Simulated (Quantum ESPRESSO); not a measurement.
**Collinear magnetic orders of Sm2SeO2 with Quantum ESPRESSO**

A self-consistent run ends on one state, which hangs on the start. Several orders of Sm2SeO2 are started in Quantum ESPRESSO and their energies compared.

Method: PBE with U = 3.6 eV on Sm f (atomic projectors); plane waves with SSSP 1.3 efficiency PBE potentials, no spin-orbit coupling, in Quantum ESPRESSO 7.5.

This is a report of a sequence of runs, with most program output left out.

### 1. The starting structure

It takes space group P-3m1 (No. 164, trigonal). Conventional cell: a = 3.916 Å, b = 3.916 Å, c = 6.912 Å, α = 90.00°, β = 90.00°, γ = 120.00°. Sm has 4 O at 2.28 to 2.34 Å and 3 Se at 3.02 Å nearest. Nearest to Se lie 6 Sm at 3.02 Å. Nearest to O lie 4 Sm at 2.28 to 2.34 Å. Farther neighbours and most contacts between anions are not listed.

The cell comes from the Crystallography Open Database.

### 2. Run 1, typed as ferro ++

The signs are those of the starting moments on the seeded atoms, the atoms that are given a moment.

pw.in reads:

```
&CONTROL
  calculation = 'scf'
  prefix = 'pwscf'
  outdir = './tmp'
  pseudo_dir = './pseudo'
  disk_io = 'nowf'
  tprnfor = .true.
  tstress = .true.
/
&SYSTEM
  ibrav = 0
  celldm(1) = 8
  nat = 5
  ntyp = 3
  ecutwfc = 55
  ecutrho = 440
  nbnd = 39
  occupations = 'smearing'
  smearing = 'fd'
  degauss = 0.00999582
  nspin = 2
  starting_magnetization(1) = 0.3125
  starting_magnetization(2) = 0
  starting_magnetization(3) = 0
/
&ELECTRONS
  conv_thr = 1d-08
  electron_maxstep = 150
  mixing_beta = 0.3
/
ATOMIC_SPECIES
Sm    150.3600 Sm.paw.z_16.atompaw.wentzcovitch.v1.2.upf
Se     78.9710 Se_pbe_v1.uspp.F.UPF
O      15.9990 O.pbe-n-kjpaw_psl.0.1.UPF
CELL_PARAMETERS alat
   0.9250209380043    0.0000000000000    0.0000000000000
  -0.4625104690022    0.8010916313396    0.0000000000000
   0.0000000000000    0.0000000000000    1.6327233716767
ATOMIC_POSITIONS crystal
Sm      0.3333333333    0.6666666667    0.2900000000
Sm      0.6666666667    0.3333333333    0.7100000000
Se      0.0000000000    0.0000000000    0.0000000000
O       0.3333333333    0.6666666667    0.6200000000
O       0.6666666667    0.3333333333    0.3800000000
K_POINTS automatic
6 6 6 0 0 0
HUBBARD {atomic}
U Sm-4f 3.6000
```

Launch:

```console
> OMP_NUM_THREADS=1 mpirun -n 4 pw.x -nk 4 -in pw.in > pw.out
```

The job ended after 3.4 min (4 MPI ranks of Arm Neoverse V2, shared host; peak memory 1.6 GiB; 14 min of CPU time).

Spin moment in the atom's sphere by atom:

| atom | spin moment in the atom's sphere (μB) |
| --- | --- |
| Sm1 | 5.07 |
| Sm2 | 5.07 |
| Se3 | -0.23 |
| O4 | -0.16 |
| O5 | -0.16 |

Numbers from this step:

| Property | Result |
| --- | --- |
| smearing term TS | 0.3952 eV |
| pressure | 6.640 GPa |
| magnetization | 10.07 μB |
| absolute magnetization | 11.25 μB |
| final state | ferromagnetic |

Spin density in the ac plane at fractional y = 0.333, with atoms of Sm and O within 0.2 Å of it.

Ten even steps from '_' (-0.2 e/Å³) to '@' (6.8 e/Å³), each cell a mean:
```
____________________________
____________________________
____________________________
____________________________
________________..::::..____
______________::==**++::____
______________--##@@%%==..__
______________::**%%**--..__
______________..::----..____
____________________________
____________________________
____________________________
____________________________
____________________________
____________________________
____________________________
____________________________
____________________________
____________________________
____________________________
____________________________
____________________________
____________________________
____________________________
```
Columns run along a (3.9 Å), rows up along c (6.9 Å). Atoms in or near the plane, at fractional coordinates: Sm at (0.67, 0.71), O at (0.67, 0.38).

Valence density in the ac plane at fractional y = 0.333, with atoms of Sm and O within 0.2 Å of it. It is the smooth field of the valence electrons, not physical close to the nuclei.

Values in e/Å³, 24 rows by 14 columns, each cell a mean:
```
0.2 0.3 0.3 0.3 0.3 0.2 0.1 0.1 0.1 0.1 0.1 0.1 0.1 0.2
0.2 0.3 0.3 0.3 0.2 0.2 0.1 0.1 0.1 0.1 0.1 0.1 0.1 0.1
0.2 0.2 0.2 0.2 0.2 0.1 0.1 0.2 0.3 0.3 0.3 0.2 0.2 0.1
0.1 0.1 0.1 0.1 0.1 0.1 0.3 0.6 0.9 1.1 1.0 0.6 0.3 0.2
0.1 0.1 0.1 0.1 0.1 0.2 0.6 1.6 2.8 3.4 3.0 1.8 0.7 0.3
0.1 0.1 0.1 0.1 0.1 0.3 1.1 3.1 5.6 6.9 6.1 3.6 1.4 0.4
0.2 0.1 0.1 0.1 0.2 0.4 1.5 4.1 7.3 9.0 7.9 4.8 2.0 0.6
0.2 0.2 0.2 0.2 0.2 0.4 1.4 3.7 6.6 8.2 7.1 4.3 1.7 0.5
0.2 0.2 0.2 0.2 0.2 0.3 0.8 2.1 3.8 4.7 4.2 2.5 1.0 0.3
0.1 0.2 0.2 0.2 0.1 0.2 0.3 0.8 1.4 1.7 1.5 0.9 0.4 0.2
0.1 0.1 0.1 0.1 0.1 0.1 0.2 0.3 0.5 0.6 0.5 0.4 0.2 0.1
0.1 0.1 0.1 0.1 0.1 0.1 0.2 0.3 0.5 0.7 0.6 0.4 0.2 0.1
0.1 0.1 0.1 0.1 0.1 0.1 0.3 0.7 1.4 2.0 1.6 0.8 0.3 0.1
0.1 0.1 0.1 0.1 0.1 0.2 0.5 1.5 3.6 5.2 4.1 1.9 0.6 0.2
0.2 0.2 0.2 0.2 0.2 0.2 0.6 2.1 5.2 6.3 5.7 2.7 0.8 0.3
0.2 0.3 0.3 0.3 0.2 0.3 0.6 1.7 4.3 5.8 4.8 2.2 0.7 0.3
0.2 0.3 0.4 0.4 0.3 0.2 0.4 0.8 1.7 2.4 1.9 1.0 0.4 0.2
0.2 0.3 0.4 0.3 0.2 0.2 0.2 0.3 0.5 0.7 0.6 0.4 0.2 0.2
0.2 0.2 0.3 0.3 0.2 0.1 0.1 0.1 0.2 0.2 0.2 0.1 0.1 0.1
0.1 0.2 0.2 0.2 0.1 0.1 0.1 0.1 0.1 0.1 0.1 0.1 0.1 0.1
0.1 0.2 0.2 0.2 0.2 0.1 0.1 0.1 0.0 0.0 0.0 0.0 0.1 0.1
0.2 0.2 0.3 0.3 0.2 0.1 0.1 0.1 0.0 0.0 0.0 0.1 0.1 0.1
0.2 0.3 0.3 0.3 0.2 0.2 0.1 0.1 0.0 0.0 0.0 0.1 0.1 0.1
0.3 0.3 0.4 0.3 0.3 0.2 0.1 0.1 0.0 0.0 0.0 0.1 0.1 0.2
```
Columns run along a (3.9 Å), rows up along c (6.9 Å). Atoms in or near the plane, at fractional coordinates: Sm at (0.67, 0.71), O at (0.67, 0.38).

### 3. Run 2 (antiferro +−)

Edit pw.in of step 2 so:

```diff
@@ -13,6 +13,6 @@
   nat = 5
-  ntyp = 3
+  ntyp = 4
   ecutwfc = 55
   ecutrho = 440
-  nbnd = 39
+  nbnd = 34
   occupations = 'smearing'
@@ -22,4 +22,5 @@
   starting_magnetization(1) = 0.3125
-  starting_magnetization(2) = 0
+  starting_magnetization(2) = -0.3125
   starting_magnetization(3) = 0
+  starting_magnetization(4) = 0
 /
@@ -31,3 +32,4 @@
 ATOMIC_SPECIES
-Sm    150.3600 Sm.paw.z_16.atompaw.wentzcovitch.v1.2.upf
+Sm1   150.3600 Sm.paw.z_16.atompaw.wentzcovitch.v1.2.upf
+Sm2   150.3600 Sm.paw.z_16.atompaw.wentzcovitch.v1.2.upf
 Se     78.9710 Se_pbe_v1.uspp.F.UPF
@@ -39,4 +41,4 @@
 ATOMIC_POSITIONS crystal
-Sm      0.3333333333    0.6666666667    0.2900000000
-Sm      0.6666666667    0.3333333333    0.7100000000
+Sm1     0.3333333333    0.6666666667    0.2900000000
+Sm2     0.6666666667    0.3333333333    0.7100000000
 Se      0.0000000000    0.0000000000    0.0000000000
@@ -47,2 +49,3 @@
 HUBBARD {atomic}
-U Sm-4f 3.6000
+U Sm1-4f 3.6000
+U Sm2-4f 3.6000
```

Wall time 9 min (4 MPI ranks); peak memory 1.6 GiB; 36 min of CPU time.

Spin moment in the atom's sphere by atom:

| atom | spin moment in the atom's sphere (μB) |
| --- | --- |
| Sm1 | 5.04 |
| Sm2 | -5.07 |
| Se3 | -0.02 |
| O4 | 0.06 |
| O5 | -0.05 |

Read from the output:

| Item | Value |
| --- | --- |
| smearing term TS | 0.4068 eV |
| pressure | 6.725 GPa |
| magnetization | -0.035 μB |
| absolute magnetization | 10.84 μB |
| final state | antiferromagnetic |

Spin density in the ac plane at fractional y = 0.333, with atoms of Sm and O within 0.2 Å of it.

Values in e/Å³, 24 rows by 14 columns, each cell a mean:
```
 0.0  0.0  0.0  0.0  0.0  0.0  0.0  0.0  0.0  0.0  0.0  0.0  0.0  0.0
 0.0  0.0  0.0  0.0  0.0  0.0  0.0  0.0  0.0  0.0  0.0  0.0  0.0  0.0
 0.0  0.0  0.0  0.0  0.0  0.0  0.0  0.0  0.0  0.0  0.0  0.0  0.0  0.0
 0.0  0.0  0.0  0.0  0.0  0.0  0.0 -0.1 -0.1 -0.1 -0.1 -0.1  0.0  0.0
 0.0  0.0  0.0  0.0  0.0  0.0 -0.1 -0.4 -1.1 -1.4 -1.2 -0.6 -0.1  0.0
 0.0  0.0  0.0  0.0  0.0  0.0 -0.2 -1.3 -3.2 -4.5 -3.6 -1.7 -0.4  0.0
 0.0  0.0  0.0  0.0  0.0 -0.1 -0.5 -2.1 -4.9 -6.7 -5.4 -2.6 -0.7 -0.1
 0.0  0.0  0.0  0.0  0.0  0.0 -0.3 -1.7 -4.1 -5.8 -4.6 -2.2 -0.5 -0.1
 0.0  0.0  0.0  0.0  0.0  0.0 -0.1 -0.7 -1.8 -2.4 -2.0 -0.9 -0.2  0.0
 0.0  0.0  0.0  0.0  0.0  0.0  0.0 -0.1 -0.3 -0.4 -0.4 -0.2  0.0  0.0
 0.0  0.0  0.0  0.0  0.0  0.0  0.0  0.0  0.0  0.0  0.0  0.0  0.0  0.0
 0.0  0.0  0.0  0.0  0.0  0.0  0.0  0.0  0.0  0.0  0.0  0.0  0.0  0.0
 0.0  0.0  0.0  0.0  0.0  0.0  0.0  0.0  0.0  0.0  0.0  0.0  0.0  0.0
 0.0  0.0  0.0  0.0  0.0  0.0  0.0  0.0  0.0  0.0  0.0  0.0  0.0  0.0
 0.0  0.0  0.0  0.0  0.0  0.0  0.0  0.0 -0.1 -0.1 -0.1  0.0  0.0  0.0
 0.0  0.0  0.0  0.0  0.0  0.0  0.0  0.0 -0.1 -0.1 -0.1  0.0  0.0  0.0
 0.0  0.0  0.0  0.0  0.0  0.0  0.0  0.0  0.0  0.0  0.0  0.0  0.0  0.0
 0.0  0.0  0.0  0.0  0.0  0.0  0.0  0.0  0.0  0.0  0.0  0.0  0.0  0.0
 0.0  0.0  0.0  0.0  0.0  0.0  0.0  0.0  0.0  0.0  0.0  0.0  0.0  0.0
 0.0  0.0  0.0  0.0  0.0  0.0  0.0  0.0  0.0  0.0  0.0  0.0  0.0  0.0
 0.0  0.0  0.0  0.0  0.0  0.0  0.0  0.0  0.0  0.0  0.0  0.0  0.0  0.0
 0.0  0.0  0.0  0.0  0.0  0.0  0.0  0.0  0.0  0.0  0.0  0.0  0.0  0.0
 0.0  0.0  0.0  0.0  0.0  0.0  0.0  0.0  0.0  0.0  0.0  0.0  0.0  0.0
 0.0  0.0  0.0  0.0  0.0  0.0  0.0  0.0  0.0  0.0  0.0  0.0  0.0  0.0
```
Columns run along a (3.9 Å), rows up along c (6.9 Å). Atoms in or near the plane, at fractional coordinates: Sm at (0.67, 0.71), O at (0.67, 0.38).

Valence density in the ac plane at fractional y = 0.333, with atoms of Sm and O within 0.2 Å of it. It is the smooth field of the valence electrons, not physical close to the nuclei.

Ten even steps from '0' (0.0 e/Å³) to '9' (9.0 e/Å³), each cell a mean:
```
00000000000000
00000000000000
00000000000000
00000000011000
00000001333200
00000013676310
00000014898520
00000014797410
00000002454210
00000000111000
00000000000000
00000000000000
00000000121000
00000001354200
00000002566300
00000001465200
00000000122100
00000000000000
00000000000000
00000000000000
00000000000000
00000000000000
00000000000000
00000000000000
```
Columns run along a (3.9 Å), rows up along c (6.9 Å). Atoms in or near the plane, at fractional coordinates: Sm at (0.67, 0.71), O at (0.67, 0.38).

### 4. Run 3, typed as no spin polarisation

pw.in reads:

```
&CONTROL
  calculation = 'scf'
  prefix = 'pwscf'
  outdir = './tmp'
  pseudo_dir = './pseudo'
  disk_io = 'nowf'
  tprnfor = .true.
  tstress = .true.
/
&SYSTEM
  ibrav = 0
  celldm(1) = 8
  nat = 5
  ntyp = 3
  ecutwfc = 55
  ecutrho = 440
  nbnd = 34
  occupations = 'smearing'
  smearing = 'fd'
  degauss = 0.00999582
/
&ELECTRONS
  conv_thr = 1d-08
  electron_maxstep = 150
  mixing_beta = 0.3
/
ATOMIC_SPECIES
Sm    150.3600 Sm.paw.z_16.atompaw.wentzcovitch.v1.2.upf
Se     78.9710 Se_pbe_v1.uspp.F.UPF
O      15.9990 O.pbe-n-kjpaw_psl.0.1.UPF
CELL_PARAMETERS alat
   0.9250209380043    0.0000000000000    0.0000000000000
  -0.4625104690022    0.8010916313396    0.0000000000000
   0.0000000000000    0.0000000000000    1.6327233716767
ATOMIC_POSITIONS crystal
Sm      0.3333333333    0.6666666667    0.2900000000
Sm      0.6666666667    0.3333333333    0.7100000000
Se      0.0000000000    0.0000000000    0.0000000000
O       0.3333333333    0.6666666667    0.6200000000
O       0.6666666667    0.3333333333    0.3800000000
K_POINTS automatic
6 6 6 0 0 0
HUBBARD {atomic}
U Sm-4f 3.6000
```

Run time: 2.2 min. Hardware: 4 MPI ranks; peak memory 1.4 GiB.

Numbers from this step:

```yaml
smearing_term_ts: 1.753 eV
pressure: 1.107 GPa
final_state: non-magnetic (no spin polarisation)
```

### 5. Ranking

An order is kept where moments of 0.15 μB or more survive with the typed signs; meshes match where a doubled cell samples the same k points as the first cell.

Orders:

| start | final state | typed order kept | energy over the lowest (meV a seeded atom) | largest site moment (μB) | net moment (μB a cell of the first run) | mesh matched | CPU time (s) |
| --- | --- | --- | --- | --- | --- | --- | --- |
| ferro ++ | ferromagnetic | yes | 0 | 5.071 | 10.07 | yes | 812.4 |
| antiferro +- | antiferromagnetic | yes | 59.46 | 5.071 | 0.03517 | yes | 2161 |
| no spin polarisation | non-magnetic | - | 7835 | 0 | 0 | yes | 535.6 |

### 6. Fillings of the first corrected shells

| start | type | spin | occupation numbers |
| --- | --- | --- | --- |
| ferro ++ | Sm | up | 0.037 0.777 0.777 0.794 0.988 0.988 0.995 |
| ferro ++ | Sm | down | 0.008 0.008 0.008 0.008 0.010 0.010 0.021 |
| ferro ++ | Sm | up | 0.037 0.777 0.777 0.794 0.988 0.988 0.995 |
| ferro ++ | Sm | down | 0.008 0.008 0.008 0.008 0.010 0.010 0.021 |
| antiferro +- | Sm1 | up | 0.041 0.644 0.644 0.993 0.995 0.995 0.999 |
| antiferro +- | Sm1 | down | 0.007 0.007 0.007 0.008 0.010 0.010 0.022 |
| antiferro +- | Sm2 | up | 0.007 0.007 0.007 0.008 0.010 0.010 0.022 |
| antiferro +- | Sm2 | down | 0.037 0.762 0.762 0.791 0.994 0.994 0.997 |

### 7. Results

```yaml
moments_largest_by_run: 5.07, 5.07, 0 μB
spread_of_the_energies_of_the_runs_with_moments: 59.5 meV a seeded atom
```

**Reading.** Under a U these runs seem to end in unlike orbital states: the fillings of their corrected shells differ, or their energies lie too far apart for exchange alone. The differences are then no exchange energies, and the ranking says little of the magnetic order. Seeding all runs from one set of occupation matrices is the usual remedy. Open 4f shells have many stationary orbital fillings, so the state need not be the lowest, and spin-only moments miss the orbital part. Energies are free energies at an electronic temperature of 1580 K, which lowers moments and differences where the moments are itinerant. Degenerate orbitals of a corrected shell are partly filled. Whether a state of lower symmetry lies under this one was not tested; under a U it often does.

[Logs and program files are shortened in this print: banners, set-up blocks, solver, clock and traceback lines can be left out without a mark of their own.]

[Logs are printed without paths, hosts, clocks, repeated set-up lines and the standing remarks that a program may print on its own settings, such as how far it seeks lower states.]

[Hosts, paths, dates, database ids (printed as entryN), source tags and the programs' standing remarks are cut or masked in the printed files.]

[Where a cell is said to come from a database of computed structures, the database is the Materials Project.]
